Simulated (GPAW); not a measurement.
**Optical response of GaN**

Wanted: where GaN starts to absorb, how strongly, and its refractive index.

Method: DFT, PBE, plane-wave PAW (GPAW data sets), scalar-relativistic, RPA, optical limit, in GPAW 26.7.0.

## 1. The structure

The structure is cubic, space group F-43m (No. 216). Conventional cell: a = 4.507 Å, b = 4.507 Å, c = 4.507 Å, α = 90.00°, β = 90.00°, γ = 90.00°. Ga has 4 N at 1.95 Å nearest. N has 4 Ga at 1.95 Å nearest. Farther neighbours and most contacts between anions are not listed.

## 2. Ground state

The self-consistent density comes first; it also tells whether there is a gap, which decides the occupations and the need for a Drude term.

This step: DFT, PBE, plane-wave PAW (GPAW data sets), scalar-relativistic, ground state (GPAW 26.7.0).

Contents of gs.py:

```python
from ase import Atoms
from ase.dft.bandgap import bandgap
from gpaw import GPAW, PW, FermiDirac

atoms = Atoms(['Ga', 'N'],
              cell=[[0.000000000000, 2.253500607500, 2.253500607500],
                    [2.253500607500, 0.000000000000, 2.253500607500],
                    [2.253500607500, 2.253500607500, 0.000000000000]],
              scaled_positions=[[0.000000000000, 0.000000000000, 0.000000000000],
                                [0.250000000000, 0.250000000000, 0.250000000000]],
              pbc=[True, True, True])
atoms.calc = GPAW(mode=PW(550), xc='PBE', kpts={'size': (9, 9, 9), 'gamma': True},
                  occupations=FermiDirac(0.05), maxiter=150, txt='gs.txt')
print('energy (eV)', atoms.get_potential_energy())
print('Fermi level (eV)', atoms.calc.get_fermi_level())
print('valence electrons', atoms.calc.get_number_of_electrons())
print('gap (eV)', bandgap(atoms.calc, output=None)[0])
print('direct gap (eV)', bandgap(atoms.calc, direct=True, output=None)[0])
atoms.calc.write('gs.gpw')
```

Command:

```bash
> OMP_NUM_THREADS=1 python gs.py
```

Numbers of over 12 decimals in the logs are rounded to 6 here.

The log of the run:

```text
__  _  _
 | _ |_)|_||  |
 |__||  | ||/\| - 26.7.0

Versions:
  Python: 3.12.14
  ASE:    3.29.0
  Numpy:  2.5.5
  Scipy:  1.18.1
  Libxc:  7.0.0

Input parameters:
  mode=PW(ecut=550.0),
  kpts=MonkhorstPack(size=(9, 9, 9), gamma=True),
  maxiter=150,
  occupations=Occupations(name='fermi-dirac', width=0.05, fixmagmom=False),
  xc=XC(name='PBE')

Diagonalizing LCAO Hamiltonian
Converting LCAO to pw mode

           N
       Ga

Atoms  # Å, Bohr magnetons
|   | symbol |        x |        y |        z |    initial magnetic moments |
| 0 |     Ga | 0.000000 | 0.000000 | 0.000000 | ( 0.0000,  0.0000,  0.0000) |
| 1 |      N | 1.126750 | 1.126750 | 1.126750 | ( 0.0000,  0.0000,  0.0000) |

Unit cell  # Å
| periodic |        x |        y |        z |  lengths |    angles |
|      yes | 0.000000 | 2.253501 | 2.253501 | 3.186931 | 60.000000 |
|      yes | 2.253501 | 0.000000 | 2.253501 | 3.186931 | 60.000000 |
|      yes | 2.253501 | 2.253501 | 0.000000 | 3.186931 | 60.000000 |

Number of symmetries: 24
Symmetry operations  # r_c * U_cc + t_c -> r_c
|    | kind |            matrix            |
|  0 |  E   |  1, 0, 0,  0, 1, 0,  0, 0, 1 |
|  1 |  σ   |  1, 0, 0,  0, 0, 1,  0, 1, 0 |
|  2 |  σ   |  1, 0,-1,  0, 1,-1,  0, 0,-1 |
|  3 |  C3  |  1, 0,-1,  0, 0,-1,  0, 1,-1 |
|  4 |  C3  |  1,-1, 0,  0,-1, 1,  0,-1, 0 |
|  5 |  σ   |  1,-1, 0,  0,-1, 0,  0,-1, 1 |
|  6 |  σ   |  0, 1, 0,  1, 0, 0,  0, 0, 1 |
|  7 |  C3  |  0, 1, 0,  0, 0, 1,  1, 0, 0 |
|  8 |  C2  |  0, 1,-1,  1, 0,-1,  0, 0,-1 |
|  9 |  S4  |  0, 1,-1,  0, 0,-1,  1, 0,-1 |
| 10 |  C3  |  0, 0, 1,  1, 0, 0,  0, 1, 0 |
| 11 |  σ   |  0, 0, 1,  0, 1, 0,  1, 0, 0 |
| 12 |  S4  |  0, 0,-1,  1, 0,-1,  0, 1,-1 |
| 13 |  C3  |  0, 0,-1,  0, 1,-1,  1, 0,-1 |
| 14 |  S4  |  0,-1, 1,  1,-1, 0,  0,-1, 0 |
| 15 |  C2  |  0,-1, 1,  0,-1, 0,  1,-1, 0 |
| 16 |  C3  |  0,-1, 0,  1,-1, 0,  0,-1, 1 |
| 17 |  S4  |  0,-1, 0,  0,-1, 1,  1,-1, 0 |
| 18 |  S4  | -1, 1, 0, -1, 0, 1, -1, 0, 0 |
| 19 |  C3  | -1, 1, 0, -1, 0, 0, -1, 0, 1 |
| 20 |  C3  | -1, 0, 1, -1, 1, 0, -1, 0, 0 |
| 21 |  S4  | -1, 0, 1, -1, 0, 0, -1, 1, 0 |
| 22 |  σ   | -1, 0, 0, -1, 1, 0, -1, 0, 1 |
| 23 |  C2  | -1, 0, 0, -1, 0, 1, -1, 1, 0 |

BZ-sampling:
  Number of BZ points: 729
  Number of IBZ points: 35

  Monkhorst-Pack size: [9, 9, 9]
  Monkhorst-Pack shift: [0, 0, 0]

K-points  # in reciprocal-cell coordinates
|     |                                coordinates |     weight |
|   0 | (  0.00000000,   0.00000000,   0.00000000) | 0.00137174 |
|   1 | (  0.11111111,   0.11111111,   0.00000000) | 0.00823045 |
|   2 | (  0.11111111,   0.11111111,   0.11111111) | 0.01097394 |
|   3 | (  0.22222222,   0.11111111,   0.11111111) | 0.01646091 |
|   4 | (  0.22222222,   0.22222222,   0.00000000) | 0.00823045 |
|   5 | (  0.22222222,   0.22222222,   0.11111111) | 0.03292181 |
|   6 | (  0.22222222,   0.22222222,   0.22222222) | 0.01097394 |
|   7 | (  0.33333333,   0.22222222,   0.11111111) | 0.03292181 |
|   8 | (  0.33333333,   0.22222222,   0.22222222) | 0.03292181 |
|   9 | (  0.33333333,   0.33333333,  -0.33333333) | 0.01646091 |
| ... |                                            |            |
|  34 | (  0.44444444,   0.44444444,   0.44444444) | 0.01097394 |

Plane wave coefficients: 680
Cutoff: 550.0 eV

Spin-components: 1 (collinear spins)
Bands:           8
Projectors:      10
Spin-degeneracy: 2
Datatype:        complex128

Parallelization:
  kpt:    1
  domain: 1
  band:   1

Density:
  Valence electrons: 8.0
  Components: 1
  Grid points: [18 18 18]
  Charge: 0.0  # |e|

Potential:
  Grid points: [18 18 18]

species:
  Ga:
    name:    Gallium
    id:
    Z:       31.0
    valence: 3
    core:    28
    charge:  0.0  # [|e|]
    compensation charges:
      type: gauss
      rc: 0.37  # [Å]
      lmax: 2
    cutoffs:
      filter: 2.06  # [Å]
      core: 4.17  # [Å]
    projectors
    | kind |    occ | energy [eV] | rcut [Å] |
    |   4s |  2.000 |      -8.945 |    1.164 |
    |   4p |  1.000 |      -2.580 |    1.164 |
    |    s |        |      18.266 |    1.164 |
    |    p |        |      24.631 |    1.164 |
    |    d |        |       0.000 |    1.164 |

    Using partial waves for Ga as LCAO basis

  N:
    name:    Nitrogen
    id:
    Z:       7.0
    valence: 5
    core:    2
    charge:  0.0  # [|e|]
    compensation charges:
      type: gauss
      rc: 0.18  # [Å]
      lmax: 2
    cutoffs:
      filter: 1.11  # [Å]
      core: 0.96  # [Å]
    projectors
    | kind |    occ | energy [eV] | rcut [Å] |
    |   2s |  2.000 |     -18.583 |    0.603 |
    |   2p |  3.000 |      -7.089 |    0.529 |
    |    s |        |       8.629 |    0.603 |
    |    p |        |      20.123 |    0.529 |
    |    d |        |       0.000 |    0.577 |

    Using partial waves for N as LCAO basis

Reference energy: -54366.393033  # eV

eigensolver:
  PPCG
  Converge bands: occupied
  niter=2

density mixing:
  MSR1-Mixer
  Pratt-step length: 0.05
  Maximum mixing coefficient: 0.75
  Old densities: 10
  SVD Regularization: 0.005
  Good broyden scale: 1.0
  Trust region scale: 1.0
  Backstep threshold: 4.0
  History deletion threshold: 6.0
  Fourier metric: weight=20.0, sigma=0.015

occupation numbers:
  Fermi-Dirac:
    width: 0.0500  # eV

poisson solver:
  ecut: 4400.0  # eV

xc functional:
  name: PBE with 2 nearest neighbor stencil

convergence criteria:
- Maximum [total energy] change in last 3 cyles: 0.0005 eV / valence electron
- Maximum integral of absolute [dens]ity change: 0.0001 electrons / valence electron
- Maximum integral of absolute [eigenst]ate change: 4e-08 eV^2 / valence electron
maximum number of iterations: 150

SCF iterations
|iter     |      energy | eigst |  dens |
|iter:   1||  -13.476268 | -0.33 |       |
|iter:   2||  -13.015248 | -1.83 | -0.57 |
|iter:   3||  -11.763013 | -0.49 | -0.63 |
|iter:   4||  -11.761350 | -2.88 | -1.30 |
|iter:   5||  -11.761704c| -3.45 | -1.57 |
|iter:   6||  -11.761720c| -5.31 | -2.84 |
|iter:   7||  -11.761734c| -6.07 | -3.17 |
|iter:   8||  -11.761734c| -7.83c| -4.28c|

Converged in 8 steps
SCF loop duration: 3.905 s (0.488 s/step)
Energy contributions relative to reference atoms: (reference = -54366.393033)

Energy contributions:
  Kinetic:          32.160701
  Coulomb:         -27.761995
  Zero:              0.022913
  External:          0.000000
  Xc:              -16.183353
  Entropy:          -0.000000
  Spinorbit:         0.000000
  ----------------------------
  Free energy:     -11.761734
  Extrapolated:    -11.761734

dipole moment: (-12.581587, -12.581587, -12.581587)  # |e|*Ang

Fermi level: 7.335
Eigenvalues  # (at kpt = [0.000, 0.000, 0.000])
| band index |      eig [eV] | occ [0-2] |
|          0 |        -9.500 |     2.000 |
|          1 |         6.430 |     2.000 |
|          2 |         6.430 |     2.000 |
|          3 |         6.430 |     2.000 |
|          4 |         8.194 |     0.000 |
|          5 |        16.803 |     0.000 |
|          6 |        16.803 |     0.000 |
|          7 |        16.803 |     0.000 |

Gap: 1.764 eV
Transition (v -> c):
  (s=0, k=0, n=3, [0.00, 0.00, 0.00]) -> (s=0, k=0, n=4, [0.00, 0.00, 0.00])
No difference between direct/indirect transitions

--- standard output ---
energy (eV) -11.761734
Fermi level (eV) 7.334894
valence electrons 8.0
gap (eV) 1.763549
direct gap (eV) 1.763549
```

Elapsed: 5.3 s, on 1 thread of Arm Neoverse V1, shared host; peak memory 0.12 GiB.

This step gave:

| Property | Result |
| --- | --- |
| energy | -11.76 eV |
| Fermi energy | 7.335 eV |
| gap on the k-mesh | 1.764 eV |
| direct gap on the mesh | 1.764 eV |
| electrons | 8 |

There is a gap, 1.76 eV on this mesh (points off the mesh can give less), so no carriers' term is needed.

## 3. Bands for the response

At the fixed density, many empty bands are solved on the mesh of the response, since the spectrum sums over them.

This step: DFT, PBE, plane-wave PAW (GPAW data sets), scalar-relativistic, bands at fixed density (GPAW 26.7.0).

Contents of nscf.py:

```python
from ase.dft.bandgap import bandgap
from gpaw import GPAW, FermiDirac

calc = GPAW('gs.gpw').fixed_density(kpts={'size': (14, 14, 14), 'gamma': True}, nbands=26, convergence={'bands': 20},
                                    occupations=FermiDirac(0.001), txt='nscf.txt')
print('gap (eV)', bandgap(calc, output=None)[0])
print('direct gap (eV)', bandgap(calc, direct=True, output=None)[0])
print('top band over the Fermi level (eV)', min(calc.get_eigenvalues(kpt=k)[19] for k in range(len(calc.get_ibz_k_points()))) - calc.get_fermi_level())
calc.write('full.gpw', mode='all')
```

Command:

```bash
> OMP_NUM_THREADS=1 python nscf.py
```

The log of the run:

```text
Diagonalizing LCAO Hamiltonian
Converting LCAO to pw mode
convergence criteria:
- Maximum integral of absolute [eigenst]ate change: 4e-08 eV^2 / valence electron
maximum number of iterations: 150

SCF iterations
|iter     |      energy | eigst |  dens |
|iter:   1||             | +3.26 |       |
|iter:   2||             | +1.28 |       |
|iter:   3||             | -1.48 |       |
|iter:   4||             | -3.53 |       |
|iter:   5||             | -5.87 |       |
|iter:   6||             | -7.04 |       |
|iter:   7||             | -7.98c|       |
SCF steps: 7
  __  _  _
 | _ |_)|_||  |
 |__||  | ||/\| - 26.7.0

Versions:
  Python: 3.12.14
  ASE:    3.29.0
  Numpy:  2.5.5
  Scipy:  1.18.1
  Libxc:  7.0.0

Input parameters:
  mode=PW(ecut=550.0),
  convergence={'bands': 20},
  gpts=array([18, 18, 18]),
  kpts=MonkhorstPack(size=(14, 14, 14), gamma=True),
  maxiter=150,
  nbands=26,
  occupations=Occupations(name='fermi-dirac', width=0.001, fixmagmom=False),
  parallel={},
  xc=XC(name='PBE')

--- standard output ---
gap (eV) 1.763549
direct gap (eV) 1.763549
top band over the Fermi level (eV) 32.061318
```

The job ended after 28 s (1 thread; peak memory 0.17 GiB).

## 4. Dielectric function, RPA

Transitions between filled and empty bands, summed over the zone, give the optical response, so mesh, band count and broadening shape it.

The induced potential is part of this response.

This step: DFT, PBE, plane-wave PAW (GPAW data sets), scalar-relativistic, RPA, optical limit (GPAW 26.7.0).

Contents of df.py:

```python
from gpaw.response.df import DielectricFunction

df = DielectricFunction('full.gpw', frequencies={'type': 'nonlinear', 'domega0': 0.03, 'omega2': 8},
                        ecut=50,
                        eta=0.12,
                        nbands=20,
                        txt='df.txt')
for direction in ['x', 'z']:
    df.get_dielectric_function(xc='RPA', direction=direction, filename=f'df_{direction}.csv')
```

Command:

```bash
> OMP_NUM_THREADS=1 python df.py
```

The log of the run:

```text
Using integrator: PointIntegrator
NonLinearFrequencyDescriptor(from 0.000 to 54.352 eV, 476 points)
Nonperiodic BCs:  [False False False]
Using integrator: PointIntegrator
NonLinearFrequencyDescriptor(from 0.000 to 54.352 eV, 476 points)
Nonperiodic BCs:  [False False False]

Calculating chi0 body with:
    Ground state adapter containing:
    Number of spins: 1
    Number of kpoints: 2744
    Number of irreducible kpoints: 104
    Number of completely occupied states: 4
    Number of partially occupied states: 4

    Linear response parametrization:
    q_c: [0.0, 0.0, 0.0]
    Number of frequency points: 476
    Planewave cutoff: 50.0
    Number of bands: 20
    Number of planewaves: 15
    Broadening (eta): 0.12

Integrating chi0 body.

Symmetries of q_c:
    Direct symmetries (Uq -> q): 24
    Indirect symmetries (TUq -> q): 24
In total 48 allowed symmetries.

104 groups of equivalent kpoints. 96.209913% reduction.

Integral kind: spectral function

Calculating chi0 optical extensions with:
    Ground state adapter containing:
    Number of spins: 1
    Number of kpoints: 2744
    Number of irreducible kpoints: 104
    Number of completely occupied states: 4
    Number of partially occupied states: 4

    Linear response parametrization:
    Number of frequency points: 476
    Planewave cutoff: 50.0
    Number of bands: 20
    Number of planewaves: 15
    Broadening (eta): 0.12
Integrating chi0 head and wings.

Symmetries of q_c:
    Direct symmetries (Uq -> q): 24
    Indirect symmetries (TUq -> q): 24
In total 48 allowed symmetries.

104 groups of equivalent kpoints. 96.209913% reduction.

Integral kind: spectral function wings
```

Run time: 5.1 s. Hardware: 1 thread; peak memory 0.2 GiB.

Numbers from this step:

```
electronic dielectric constant ε∞, mean over x, y and z (by symmetry where fewer were run) : 5.744
main peak of Im epsilon, first axis                                                        : 7.053 eV
```

The Im ε, E ∥ x or z has structure finer than the step of the table below, so its rows give means over 0.5 eV, whole bins alone (the curve runs from 0 to 14.0 eV). Peaks (eV: height): 3.43: 2.67, 6.71: 8.29, 7.79: 7.86, 9.35: 6.08, 12.10: 5.75.

Values under the direct gap are tails of Lorentzian lines. Im ε, E ∥ x or z against photon energy; means over each step:

photon energy (eV), Im ε, E ∥ x or z and a bar:
```
      0.5       0.02 
      1.0       0.06 
      1.5       0.30 #
      2.0       0.64 ##
      2.5       1.52 ######
      3.0       1.44 ######
      3.5       2.17 #########
      4.0       1.86 #######
      4.5       2.66 ##########
      5.0       3.00 ############
      5.5       4.21 #################
      6.0       5.83 #######################
      6.5       7.17 ############################
      7.0       7.59 ##############################
      7.5       6.94 ###########################
      8.0       5.19 #####################
      8.5       3.34 #############
      9.0       4.76 ###################
      9.5       5.48 ######################
     10.0       5.09 ####################
     10.5       3.83 ###############
     11.0       4.03 ################
     11.5       4.89 ###################
     12.0       5.44 #####################
     12.5       3.86 ###############
     13.0       3.38 #############
     13.5       2.21 #########
```

Re ε, E ∥ x or z against photon energy:

| photon energy (eV) | Re ε, E ∥ x or z |
| --- | --- |
| 0.0 | 5.74 |
| 0.5 | 5.79 |
| 1.0 | 5.96 |
| 1.5 | 6.38 |
| 2.0 | 6.47 |
| 2.5 | 6.06 |
| 3.0 | 6.28 |
| 3.5 | 5.77 |
| 4.0 | 6.65 |
| 4.5 | 6.39 |
| 5.0 | 6.97 |
| 5.5 | 7.76 |
| 6.0 | 6.52 |
| 6.5 | 5.66 |
| 7.0 | 3.51 |
| 7.5 | 1.94 |
| 8.0 | -0.991 |
| 8.5 | 1.35 |
| 9.0 | 2.97 |
| 9.5 | 0.640 |
| 10.0 | 0.0418 |
| 10.5 | 0.318 |
| 11.0 | 1.02 |
| 11.5 | 0.586 |
| 12.0 | -0.588 |
| 12.5 | -1.81 |
| 13.0 | -1.84 |
| 13.5 | -1.95 |

The Im ε, E ∥ x or z has structure finer than the step of the table below, so its rows give means over 0.5 eV, whole bins alone (the curve runs from 0 to 14.0 eV). Peaks (eV: height): without local fields 3.43: 2.55, 7.04: 8.82, 7.79: 8.47, 9.28: 8.03, 11.40: 6.21; with local fields 3.43: 2.67, 6.71: 8.29, 7.79: 7.86, 9.35: 6.08, 12.10: 5.75.

Values under the direct gap are tails of Lorentzian lines. Im ε, E ∥ x or z against photon energy; means over each step:

| photon energy (eV) | without local fields | with local fields |
| --- | --- | --- |
| 0.5 | 0.0240 | 0.0243 |
| 1.0 | 0.0622 | 0.0632 |
| 1.5 | 0.293 | 0.300 |
| 2.0 | 0.622 | 0.640 |
| 2.5 | 1.47 | 1.52 |
| 3.0 | 1.37 | 1.44 |
| 3.5 | 2.07 | 2.17 |
| 4.0 | 1.78 | 1.86 |
| 4.5 | 2.53 | 2.66 |
| 5.0 | 2.87 | 3.00 |
| 5.5 | 4.07 | 4.21 |
| 6.0 | 5.77 | 5.83 |
| 6.5 | 7.49 | 7.17 |
| 7.0 | 8.00 | 7.59 |
| 7.5 | 7.50 | 6.94 |
| 8.0 | 5.63 | 5.19 |
| 8.5 | 3.99 | 3.34 |
| 9.0 | 6.37 | 4.76 |
| 9.5 | 7.14 | 5.48 |
| 10.0 | 6.26 | 5.09 |
| 10.5 | 4.73 | 3.83 |
| 11.0 | 5.23 | 4.03 |
| 11.5 | 5.99 | 4.89 |
| 12.0 | 5.28 | 5.44 |
| 12.5 | 3.31 | 3.86 |
| 13.0 | 2.82 | 3.38 |
| 13.5 | 1.84 | 2.21 |

Refractive index n and extinction k against photon energy:

| photon energy (eV) | n | k |
| --- | --- | --- |
| 0.0 | 2.40 | 0 |
| 0.5 | 2.41 | 0.00495 |
| 1.0 | 2.44 | 0.0124 |
| 1.5 | 2.53 | 0.0421 |
| 2.0 | 2.55 | 0.0869 |
| 2.5 | 2.48 | 0.272 |
| 3.0 | 2.52 | 0.294 |
| 3.5 | 2.46 | 0.521 |
| 4.0 | 2.59 | 0.274 |
| 4.5 | 2.57 | 0.487 |
| 5.0 | 2.72 | 0.639 |
| 5.5 | 2.86 | 0.632 |
| 6.0 | 2.75 | 1.02 |
| 6.5 | 2.67 | 1.22 |
| 7.0 | 2.48 | 1.62 |
| 7.5 | 2.21 | 1.72 |
| 8.0 | 1.36 | 1.68 |
| 8.5 | 1.58 | 1.07 |
| 9.0 | 2.07 | 1.15 |
| 9.5 | 1.76 | 1.56 |
| 10.0 | 1.60 | 1.58 |
| 10.5 | 1.46 | 1.34 |
| 11.0 | 1.62 | 1.27 |
| 11.5 | 1.67 | 1.48 |
| 12.0 | 1.59 | 1.76 |
| 12.5 | 1.08 | 1.72 |
| 13.0 | 1.00 | 1.68 |
| 13.5 | 0.677 | 1.55 |

The loss function −Im 1/ε at q → 0, E ∥ x or z has structure finer than the step of the table below, so its rows give means over 0.5 eV, whole bins alone (the curve runs from 0 to 14.0 eV). Peaks (eV: height): 8.27: 0.288, 10.74: 0.273, 13.69: 0.322.

Values under the direct gap are tails of Lorentzian lines. Table of loss function −Im 1/ε at q → 0, E ∥ x or z by energy loss; means over each step:

| energy loss (eV) | loss function −Im 1/ε at q → 0, E ∥ x or z |
| --- | --- |
| 0.5 | 7.2e-4 |
| 1.0 | 0.00177 |
| 1.5 | 0.00718 |
| 2.0 | 0.0146 |
| 2.5 | 0.0358 |
| 3.0 | 0.0323 |
| 3.5 | 0.0518 |
| 4.0 | 0.0392 |
| 4.5 | 0.0555 |
| 5.0 | 0.0518 |
| 5.5 | 0.0557 |
| 6.0 | 0.0766 |
| 6.5 | 0.0876 |
| 7.0 | 0.115 |
| 7.5 | 0.131 |
| 8.0 | 0.206 |
| 8.5 | 0.244 |
| 9.0 | 0.155 |
| 9.5 | 0.176 |
| 10.0 | 0.196 |
| 10.5 | 0.259 |
| 11.0 | 0.236 |
| 11.5 | 0.201 |
| 12.0 | 0.176 |
| 12.5 | 0.212 |
| 13.0 | 0.222 |
| 13.5 | 0.263 |

At chosen wavelengths:

| wavelength (nm) | n | k | R (%) | 1/α |
| --- | --- | --- | --- | --- |
| 1550 | 2.42 | 0.009 | 17.3 | 14 µm |
| 1064 | 2.46 | 0.017 | 17.8 | 5.0 µm |
| 800 | 2.54 | 0.053 | 18.9 | 1.2 µm |
| 450 | 2.50 | 0.239 | 18.7 | 150 nm |
| 308 | 2.63 | 0.282 | 20.6 | 87 nm |
| 248 | 2.72 | 0.639 | 23.6 | 31 nm |
| 193 | 2.61 | 1.254 | 28.5 | 12 nm |

Below the direct gap, k and the depth come from the tails of the Lorentzian lines, not from transitions.

Rows near the edge hang on the gap, which this functional as a rule makes too small, and phonon-assisted absorption is left out.

## 5. Results

| Item | Value |
| --- | --- |
| electronic dielectric constant ε∞, mean over x, y and z (by symmetry where fewer were run) (RPA) | 5.74 |
| main peak of Im epsilon, first axis | 7.05 eV |

In words: At this level (PBE, RPA) GaN has ε∞ = 5.74 and n = 2.42 at 1550 nm, and Im ε peaks at 7.1 eV. On the mesh the gap is 1.76 eV and the least direct gap 1.76 eV. Local fields change the static value along x from 5.94 to 5.74 (-3 %). Distinct maxima of Im ε, read by a parabola through the highest points, lie at 6.72 eV (8.3), 7.05 eV (8.3), 7.48 eV (7.7) and 7.78 eV (7.9). Excitons and phonon-assisted transitions are missing; PBE gaps are as a rule too small, which pulls the onset down and ε∞ up. The sum runs over mesh points, so small or evenly spaced maxima can still be ripples of the mesh.

[Machine, clock and banner lines and Python warnings are left out of the logs.]

[Logs are printed without paths, hosts, clocks, repeated set-up lines and the standing remarks that a program may print on its own settings, such as how far it seeks lower states.]

[Hosts, paths, dates, database ids (printed as entryN), source tags and the programs' standing remarks are cut or masked in the printed files.]
